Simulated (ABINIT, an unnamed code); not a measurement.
# YbP: vibrational entropy S against temperature, fitted and tested on a withheld row

System: YbP, 1 Yb and 1 P in the cell, space group Fm-3m. Cell as run: a = 3.878, b = 3.878, c = 3.878 Å, angles 60.0, 60.0, 60.0°, 2 atoms.

Method: DFT PBEsol, scalar-relativistic, plane waves, PseudoDojo norm-conserving, 4f in core pseudopotentials (the lanthanide files made for PBE) (ABINIT 10.8.3). Settings shared by all rows: cutoff 19 Ha, 8×8×8 k-mesh, nonlocal form Legendre, Gaussian occupations, smearing width 0.01 Ha, 2×2×2 q-mesh, DOS mesh 14×14×14. The base run prints -3.6 GPa, mostly the error of a finite basis; the relaxation, with a smoothed and higher cutoff, had brought the cell to rest. An error of this size shows a cutoff that is short for these files. These are harmonic frequencies at zero temperature: anharmonic shifts and linewidths and thermal expansion are left out. Spin-orbit coupling is left out, which can matter for the heavy elements here. The cutoff lies under the value recommended for these files.

Harmonic thermodynamic functions per atom, summed over the density of states scaled to three modes an atom; melting is ignored.

The table, with one value held back:

```
temperature (K)  vibrational entropy S (J/mol-atom/K)
              0                                  0.00
             50                                  3.00
            100                                 10.11
            200                                 22.51
            300                                 31.46
            400                                 38.20
            500                                 43.56
            600                                     ?
            700                                 51.77
            800                                 55.06
            900                                 57.96
           1000                                 60.57
```

**Question.** Choose a law, fit it, and give the withheld vibrational entropy S (temperature = 600 K).

**Law.** At high temperature the harmonic entropy is S = 3R [ln(T/θ₀) + 1] + b/T², with kθ₀ the geometric mean of ħω, so S − 3R ln T is a straight line in 1/T² (3R = 24.943 J/(mol K), T in K). Only rows from 300 K up are used. In symbols, S − 3R ln T = c0 + c1 (10⁴/T²), with vibrational entropy S in J/mol-atom/K.

**Fit.** Least squares on 7 rows: the means are 0.0388556 for 10⁴/T² and -111.468 for S − 3R ln T; the sums about the means are Sxx = 0.00819644 and Sxy = 0.0747956. So c1 = Sxy/Sxx = 9.1254 and c0 = -111.468 − c1 × 0.0388556 = -111.822.

```
temperature (K)    10⁴/T²  S − 3R ln T  computed     fit  computed − fit
            300   0.11111    -110.8117     31.46  31.464          -0.004
            400    0.0625    -111.2475     38.20  38.196           0.004
            500      0.04    -111.4535     43.56  43.556           0.004
            700  0.020408    -111.6362     51.77  51.770           0.000
            800  0.015625    -111.6769     55.06  55.058           0.002
            900  0.012346    -111.7149     57.96  57.966          -0.006
           1000      0.01    -111.7329     60.57  60.572          -0.002
```

The intercept is 3R (1 − ln θ₀), so θ₀ = exp(1 − c0/3R) = 241 K, or 167 cm⁻¹.

**Prediction.** At temperature = 600 K, 10⁴/T² = 0.027778, the fit gives S − 3R ln T = -111.5685, so the law predicts 47.993 J/mol-atom/K. The computed value is 47.99 J/mol-atom/K, within one unit of its last digit of the prediction. The row lies between fitted rows, so this is an interpolation.

Measured cost of this study's runs, whether or not they are used above (ABINIT, PBEsol, YbP, 2 atoms, k-mesh 8×8×8, cutoff 19 Ha), on shared hosts:

| run | q-mesh | hardware | wall time |
| --- | --- | --- | --- |
| single point | – | 4 MPI ranks of Arm Neoverse V2 | 6.2 s |
| phonons by linear response | 2×2×2 | 4 MPI ranks of Arm Neoverse V2 | 4.6 min |
| phonon density of states | 2×2×2 | 1 thread of Arm Neoverse V2 | 0.65 s |

Each time is that of one step. Some steps read the files of earlier runs, which need not all be listed here.

[Host names and launcher messages were left out of these logs when they were recorded.]

[Logs are printed without paths, hosts, clocks, repeated set-up lines and the standing remarks that a program may print on its own settings, such as how far it seeks lower states.]

[Hosts, paths, dates, database ids (printed as entryN), source tags and the programs' standing remarks are cut or masked in the printed files.]
